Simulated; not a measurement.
# The hydrogen on a lattice site H_N in GaN (P6_3mc) at charge +3

Wanted: the geometry of H_N at charge +3 in GaN (P6_3mc), and the states that it brings. We take a cell of 72 host atoms with 1 N taken out and 1 H put in.

Calculated with an electronic-structure code; plane-wave PAW DFT, r2SCAN and PBEsol; relaxation and single points of a defect supercell at fixed charge in a uniform background.

Report form: the programs' logs are mostly left out.

**1. Starting point**

The cell holds 72 atoms: 36 Ga, 35 N and 1 H. Cell: a = 9.550 Å, b = 9.550 Å, c = 10.368 Å, α = 90.0°, β = 90.0°, γ = 120.0°. It derives from GaN (space group P6_3mc). Nearest the centre at fractional (0.556, 0.444, 0.438): H35 at 0.00 Å, Ga26 at 1.95 Å, Ga58 at 1.95 Å, Ga34 at 1.95 Å, Ga33 at 1.95 Å, N28 at 3.18 Å, N32 at 3.18 Å, N60 at 3.18 Å. The cell carries charge +3.

Structure file:

The host's dielectric constants go in as inputs: (5.83, 5.83, 6.02) for the electrons alone, (10.10, 10.10, 11.19) with the ions, computed on the host (DFPT, PBEsol, on the r2SCAN cell), and a cell off the functional's own equilibrium shifts the ionic part.

The cell's shortest repeat is 9.5 Å.

The total moment is held at 1 μB.

**2. Relaxation, r2SCAN**

Each atom starts 0.05 Å or so off its site in a random direction: a symmetric start keeps its symmetry, and would miss off-centre moves and Jahn–Teller distortions. Forces are taken at one point at (¼, ¼, ¼). The cell holds 3 electrons fewer than the neutral one, with a uniform background that keeps it neutral on the whole. The electron count is odd, so at least one spin is unpaired; this run locks the moment at 1 μB.

qp3_M1.relax/input.yaml

```yaml
crystal:
  lattice:
    - [3.18327254, 0.0, 0.0]
    - [-1.59163627, 2.75679489, 0.0]
    - [0.0, 0.0, 5.18383161]
  atoms:
    - { symbol: Ga, position: [0.66666667, 0.33333333, 0.49910624] }
    - { symbol: Ga, position: [0.33333333, 0.66666667, 0.99910624] }
    - { symbol: "N", position: [0.66666667, 0.33333333, 0.87589376] }
    - { symbol: "N", position: [0.33333333, 0.66666667, 0.37589376] }
  supercell: [3, 3, 2]
  defects: [{ substitution: { at: 34, symbol: H } }]
total_charge: 3
basis:
  ecutwfc: 500
  xc_grid: 2
hamiltonian:
  xc: r2scan
  pseudopotentials: { kind: paw, paw: { folder: soft_1 } }
kpoints:
  mp_grid: { grid: [1, 1, 1], shift: [0.25, 0.25, 0.25] }
magnetization:
  spin_polarized: true
  initial_magnetization: 1
  spin_locking: { lock_magnetization: hard }
scf:
  occupations: { method: fixed }
  max_iter: 80
output:
  forces: true
  charged_corrections: { epsilon: [5.83, 5.83, 6.02], static_epsilon: [10.1, 10.1, 11.19] }
relax:
  f_tol: 0.02
  max_steps: 80
  random_displacement: { amplitude: 0.05, seed: 1450 }
checkpoint:
  write: "../qp3_M1.relax.run"
  compress: false
  write_wavefunctions: true
  write_every: 100000
```

The run is started by

```
> dft run input.yaml --threads 4 --pin off --max-ram 15073MiB --backend cpu --events-out ev --progress --plain --runs-dir out
```

Elapsed: 11 min, on 4 threads of Arm Neoverse V2, shared host; peak memory 4.9 GiB.

The steps of the relaxation:

| step | energy less that of the first step (eV) | largest force component (eV/Å) |
| --- | --- | --- |
| 1 | 0.0000 | 2.7934 |
| 2 | -2.1344 | 1.1294 |
| 3 | -2.6622 | 0.2439 |
| 4 | -2.7070 | 0.0875 |
| 5 | -2.7121 | 0.0871 |
| 6 | -2.7136 | 0.0584 |
| 7 | -2.7161 | 0.0286 |
| 8 | -2.7174 | 0.0428 |
| 9 | -2.7167 | 0.0486 |
| 10 | -2.7181 | 0.0082 |

Relaxation step 9 was tried and not accepted.

The atoms that moved most (Å, from the sites as typed, ahead of the random displacement, the mean shift of all atoms taken out):

| atom | dx | dy | dz | length |
| --- | --- | --- | --- | --- |
| Ga33 | -0.002 | -0.001 | -0.307 | 0.307 |
| Ga58 | 0.176 | 0.105 | 0.080 | 0.220 |
| Ga26 | -0.005 | -0.179 | 0.070 | 0.192 |
| H35 | -0.098 | 0.030 | 0.134 | 0.169 |
| Ga34 | -0.105 | 0.059 | 0.050 | 0.130 |
| Ga38 | -0.028 | 0.016 | -0.032 | 0.046 |
| Ga30 | -0.006 | -0.018 | -0.031 | 0.036 |
| Ga62 | 0.013 | 0.013 | -0.028 | 0.033 |

The largest force component ends at 0.0082 eV/Å, within the tolerance of 0.02 eV/Å. The energy fell by 2.72 eV, counted from the randomly displaced start.

Neighbours of H35 at the end:

| atom | distance (Å) |
| --- | --- |
| Ga34 | 1.939 |
| Ga26 | 2.127 |
| Ga58 | 2.193 |
| Ga33 | 2.397 |
| N40 | 3.007 |
| N11 | 3.077 |
| N32 | 3.090 |
| N43 | 3.100 |
| Ga37 | 3.110 |
| N64 | 3.119 |
| N3 | 3.158 |

**3. Single point on the relaxed structure**

The relaxed structure is kept and the sampling changed to a 2×2×2 shifted mesh. This run also reports how far each state near the gap is spread, and the spin density at the nuclei.

The sampling is now a 2×2×2 shifted mesh.

qp3_M1.point/input.yaml

```yaml
crystal:
  checkpoint: "../qp3_M1.relax.run"
  host: checkpoint
total_charge: 3
basis:
  ecutwfc: 500
  xc_grid: 2
hamiltonian:
  xc: r2scan
  pseudopotentials: { kind: paw, paw: { folder: soft_1 } }
kpoints:
  mp_grid: { grid: [2, 2, 2], shift: [0.5, 0.5, 0.5] }
magnetization:
  spin_polarized: true
  initial_magnetization: 1
  spin_locking: { lock_magnetization: hard }
scf:
  occupations: { method: fermi_dirac, width: 0.01 }
  max_iter: 80
output:
  forces: true
  eigenvalues: true
  charged_corrections:
    epsilon: [5.83, 5.83, 6.02]
    static_epsilon: [10.1, 10.1, 11.19]
    defect_position: [0.555556, 0.444444, 0.437947]
  eigenstates: { localisation: true }
  populations: true
  efg: {}
checkpoint:
  read: "../qp3_M1.relax.run"
  write: "../qp3_M1.point.run"
  compress: false
  write_wavefunctions: false
  write_every: 100000
```

The job ended after 6.4 min (4 threads; peak memory 8 GiB).

Under r2SCAN at a 2×2×2 shifted mesh the largest force component on this structure is 0.16 eV/Å, so it isn't at rest in these settings.

From eigenstates.tsv, first k-point; energies on the run's zero. The participation number counts the atoms that a state is spread over, of 72; bands count from 0.

| spin | band | energy (eV) | occupation | participation | largest share on | share |
| --- | --- | --- | --- | --- | --- | --- |
| down | 315 | 8.650 | 1.00 | 35.6 | N72 | 0.06 |
| down | 316 | 8.736 | 1.00 | 41.5 | N47 | 0.05 |
| down | 317 | 8.758 | 1.00 | 39.0 | N63 | 0.06 |
| down | 318 | 8.808 | 1.00 | 37.8 | N12 | 0.04 |
| down | 319 | 9.000 | 1.00 | 41.8 | N51 | 0.04 |
| down | 320 | 9.080 | 0.86 | 38.1 | N23 | 0.05 |
| down | 321 | 12.399 | 0.00 | 12.5 | H35 | 0.17 |
| down | 322 | 12.691 | 0.00 | 12.0 | H35 | 0.19 |
| down | 323 | 12.841 | 0.00 | 10.9 | Ga33 | 0.22 |
| down | 324 | 13.504 | 0.00 | 58.9 | Ga58 | 0.04 |
| down | 325 | 14.142 | 0.00 | 54.0 | Ga26 | 0.04 |
| up | 315 | 8.597 | 1.00 | 36.4 | N72 | 0.06 |
| up | 316 | 8.679 | 1.00 | 42.3 | N47 | 0.05 |
| up | 317 | 8.698 | 1.00 | 39.4 | N63 | 0.05 |
| up | 318 | 8.761 | 1.00 | 38.2 | N12 | 0.04 |
| up | 319 | 8.948 | 1.00 | 41.8 | N51 | 0.04 |
| up | 320 | 9.021 | 1.00 | 39.5 | N23 | 0.05 |
| up | 321 | 12.387 | 0.00 | 12.7 | H35 | 0.17 |
| up | 322 | 12.680 | 0.00 | 12.0 | H35 | 0.19 |
| up | 323 | 12.825 | 0.00 | 11.1 | Ga33 | 0.21 |
| up | 324 | 13.477 | 0.00 | 58.2 | Ga58 | 0.04 |
| up | 325 | 14.120 | 0.00 | 54.1 | Ga26 | 0.04 |

Valence electrons by atom (Löwdin), nearest atoms first, with the excess over far atoms of the same element, which can also hold differences between inequivalent host sites (the log counts sites from 0):

| atom | distance from the centre (Å) | electrons | excess |
| --- | --- | --- | --- |
| H35 | 0.17 | 1.149 | - |
| Ga34 | 2.08 | 12.173 | 0.057 |
| Ga26 | 2.14 | 12.144 | 0.028 |
| Ga58 | 2.16 | 12.136 | 0.019 |
| Ga33 | 2.26 | 12.113 | -0.004 |
| N27 | 3.17 | 5.785 | -0.002 |
| N59 | 3.17 | 5.785 | -0.002 |
| N43 | 3.17 | 5.786 | -0.001 |

The largest moments in the atoms' spheres: N23 0.05, N55 0.04, N31 0.04, N63 0.04, N15 0.04, N47 0.04 μB.

Contact couplings A = (2/3) μ0 ge μB gN μN ρs / (2S h), for each element's most abundant magnetic isotope:

| atom | isotope | distance from the centre (Å) | contact spin density (e/Å³) | A (MHz) |
| --- | --- | --- | --- | --- |
| Ga46 | 69Ga | 6.64 | -0.328 | -52.3 |
| Ga14 | 69Ga | 6.64 | -0.328 | -52.3 |
| Ga54 | 69Ga | 5.83 | -0.325 | -51.8 |
| Ga6 | 69Ga | 5.85 | -0.321 | -51.2 |
| Ga70 | 69Ga | 5.84 | -0.320 | -51.0 |
| Ga22 | 69Ga | 6.65 | -0.306 | -48.8 |
| Ga53 | 69Ga | 6.39 | -0.282 | -44.9 |
| Ga21 | 69Ga | 6.39 | -0.267 | -42.6 |
| Ga38 | 69Ga | 4.94 | -0.249 | -39.6 |
| Ga49 | 69Ga | 5.84 | -0.239 | -38.1 |

**4. Single point on the relaxed structure, PBEsol**

PBEsol on the same structure is run to see how far the result rests on the functional, though not on the errors that semilocal functionals share.

qp3_M1.pbesol/input.yaml

```yaml
crystal:
  checkpoint: "../qp3_M1.relax.run"
  host: checkpoint
total_charge: 3
basis:
  ecutwfc: 420
  xc_grid: 2
hamiltonian:
  xc: pbesol
  pseudopotentials: { kind: paw, paw: { folder: soft_1 }, xc_functional: pbe }
kpoints:
  mp_grid: { grid: [2, 2, 2], shift: [0.5, 0.5, 0.5] }
magnetization:
  spin_polarized: true
  initial_magnetization: 1
  spin_locking: { lock_magnetization: hard }
scf:
  occupations: { method: fermi_dirac, width: 0.01 }
  max_iter: 80
output:
  forces: true
  eigenvalues: true
  charged_corrections:
    epsilon: [5.83, 5.83, 6.02]
    static_epsilon: [10.1, 10.1, 11.19]
    defect_position: [0.555556, 0.444444, 0.437947]
checkpoint:
  write: "../qp3_M1.pbesol.run"
  compress: false
  write_wavefunctions: false
  write_every: 100000
```

Run time: 3.6 min. Hardware: 4 threads; peak memory 6.1 GiB.

Under PBEsol at a 2×2×2 shifted mesh the largest force component on this structure is 0.15 eV/Å, so it isn't at rest in these settings.

The largest moments in the atoms' spheres: N23 0.04, N55 0.04, N31 0.03, N63 0.03, N15 0.03, N47 0.03 μB.

From the caveats of place-levels on the r2SCAN run of this state at a 2×2×2 shifted mesh, each cut to its opening words:

- charge +3 (1 μB): it parts from the run at its places by a charge that spreads by about 2.6 Å along one vector (1.4 Å or more is wide), by its potential at epsilon [5.83, 5.83, [...]
- charge +3 (1 μB): a band-filling correction moves a carrier to the host's band edge, which changes its energy by -0.807 eV
- charge +3 (1 μB): the host's ions (past the first shell or, of a walk that freed a part, those that it held) aren't shown at rest: they stand up to 0.043 Å off their sites, 0.25 [...]
- charge +3 (1 μB): its moments are held at its close (magnetization.spin_locking), by a field of 0.033 eV a Bohr magneton, and its energy and levels are of the state that this [...]
- charge +3 (1 μB): flagged: stability check not made

**5. Results**

```
charge                                                                 : +3
total moment                                                           : 1.00 μB, locked in the input
energy gained in the first finished relaxation of this state as set up : 2.72 eV, from the randomly displaced start
largest displacement from the ideal sites (r2SCAN)                     : 0.31 Å
neighbours of H35 (r2SCAN)                                             : Ga 1.94, Ga 2.13, Ga 2.19, Ga 2.40, N 3.01, N 3.08, N 3.09, N 3.10, Ga 3.11, N 3.12 Å
move of H35 off its site                                               : 0.17 Å
states at the filling edge                                             : filled in part
largest moment in an atom's sphere                                     : 0.05 μB on N23
largest moment in an atom's sphere                                     : 0.04 μB on N23
```

What this shows: At charge +3 the cell relaxes by 2.72 eV from its start (a figure that depends in part on that start) in its first finished relaxation; after the last one (r2SCAN) atoms stand up to 0.31 Å from the ideal sites. place-levels (r2SCAN) holds charge +3 at 1 μB, and puts (+3/+2) at 0.00 eV (with band filling) above the valence top, with a gap of 2.35 eV. The energy fell by 2.718 eV from the randomly displaced start; against the sites as typed, Ga33 ends farthest off, by 0.31 Å, once the mean shift is taken out. Under r2SCAN at a 2×2×2 shifted mesh the largest force component on this structure is 0.16 eV/Å, so it isn't at rest in these settings. Against a neutral run at the same places, place-levels reads the difference in charge as wide (2.65 Å where it is widest against the cell, wide from 1.43 Å); the carrier so read can be that of either run. Under r2SCAN at a 2×2×2 shifted mesh, some levels at the filling edge are filled in part, under a smearing of 0.01 eV. Under r2SCAN at a 2×2×2 shifted mesh, the place-levels run that reads this state adds a band-filling term of -0.81 eV, which it does where it finds carriers beyond a band edge of the host. Under r2SCAN the spin or a carrier reads as spread out; as far as it is, those hyperfine couplings shrink as the cell grows and aren't those of a centre alone. Under PBEsol at a 2×2×2 shifted mesh, the place-levels run that reads this state adds a band-filling term of -0.82 eV, which it does where it finds carriers beyond a band edge of the host. What this leaves open: r2SCAN makes the gap too small and tends to spread out bound carriers; force components of up to 0.16 eV/Å remain in a run at the final settings.

[Logs are printed without paths, hosts, clocks, repeated set-up lines and the standing remarks that a program may print on its own settings, such as how far it seeks lower states.]

[Hosts, paths, dates, database ids (printed as entryN), source tags and the programs' standing remarks are cut or masked in the printed files.]

[A defect's name tells the site on which it was built; relaxed atoms can leave that site.]

[For some hosts the program warned that the k-mesh of the response run may be too coarse for force constants and the static dielectric constant; such warnings are not shown here.]
